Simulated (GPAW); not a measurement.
Consider Al (Aluminum, Fm-3m).

```xyz
1
Lattice="0.0000 2.0248 2.0248 2.0248 0.0000 2.0248 2.0248 2.0248 0.0000" Properties=species:S:1:pos:R:3 pbc="T T T"
Al    0.0000    0.0000    0.0000
```

Absorber: atom 1, with 12 Al at 2.86 Å (cuboctahedral, site symmetry m-3m). Method: GPAW, PBE, excited-electron core hole (neutral cell), 16-atom cell with 7.0 Å between holes, 5×5×5 k points, dipole transitions, Gaussian full width 0.9 eV up to 4 eV, rising linearly to 3.5 eV at 25 eV.

Question: Where do the maxima of the Al K edge fall?

Main maxima up to 24 eV above the zero (height): 1.0 eV (0.97), 2.8 eV (1.21), 5.3 eV (1.51), 7.9 eV (1.05), 11.0 eV (1.12) and 13.0 eV (1.11). A K edge sees empty p states on the absorber. The total-energy difference is 1571.15 eV. One term is added: -13.99 eV, since the hole is spin-paired here and a spin-polarised one costs that much less in the free atom (computed apart). The photon energy is then 1557.16 eV. The tabulated edge of the element is 1559 eV. The functional leaves an error of a few eV in such absolute values.

The Al K spectrum (energy from the lowest empty level; intensity scaled to a mean of 1 over the first 20 eV):

```csv
E (eV),intensity
-2.00,0.00
-1.25,0.00
-0.50,0.14
0.25,0.81
1.00,0.97
1.75,0.87
2.50,1.14
3.25,1.12
4.00,1.16
4.75,1.29
5.50,1.48
6.25,1.19
7.00,1.04
7.75,1.04
8.50,0.97
9.25,0.80
10.00,0.95
10.75,1.12
11.50,1.10
12.25,1.09
13.00,1.11
13.75,1.08
14.50,1.01
15.25,0.95
16.00,0.89
16.75,0.84
17.50,0.78
18.25,0.72
19.00,0.67
19.75,0.65
20.50,0.62
21.25,0.59
22.00,0.53
22.75,0.47
23.50,0.41
24.25,0.36
25.00,0.31
25.75,0.26
26.50,0.24
27.25,0.26
28.00,0.31
28.75,0.43
```

The structure is a published determination, not relaxed.

Wall times of the underlying runs (GPAW, PBE, Al, cutoff 430 eV), all on 4 MPI ranks of Arm Neoverse V2, shared host:

| run | atoms | k-mesh | spectrum's k-mesh | empty bands | core hole | wall time |
| --- | --- | --- | --- | --- | --- | --- |
| SCF | 1 | 10×10×10 | – | – | – | 2.4 s |
| core-level spectrum | 16 | 4×4×4 | 5×5×5 | 161 | XCH | 1.7 min |

[Banner, clock and machine lines of the logs are left out without a mark of their own.]

[Logs are printed without paths, hosts, clocks, repeated set-up lines and the standing remarks that a program may print on its own settings, such as how far it seeks lower states.]

[Hosts, paths, dates, database ids (printed as entryN), source tags and the programs' standing remarks are cut or masked in the printed files.]

[Lists of maxima count a maximum above −3 eV only where it reaches 4 % of the highest in the window and stands out from its surroundings by 2 % of it (1.5 % where it reaches 55 %); shoulders and weaker maxima are passed over, and of the rest the first, up to two pre-edge ones and the few strongest are named.]
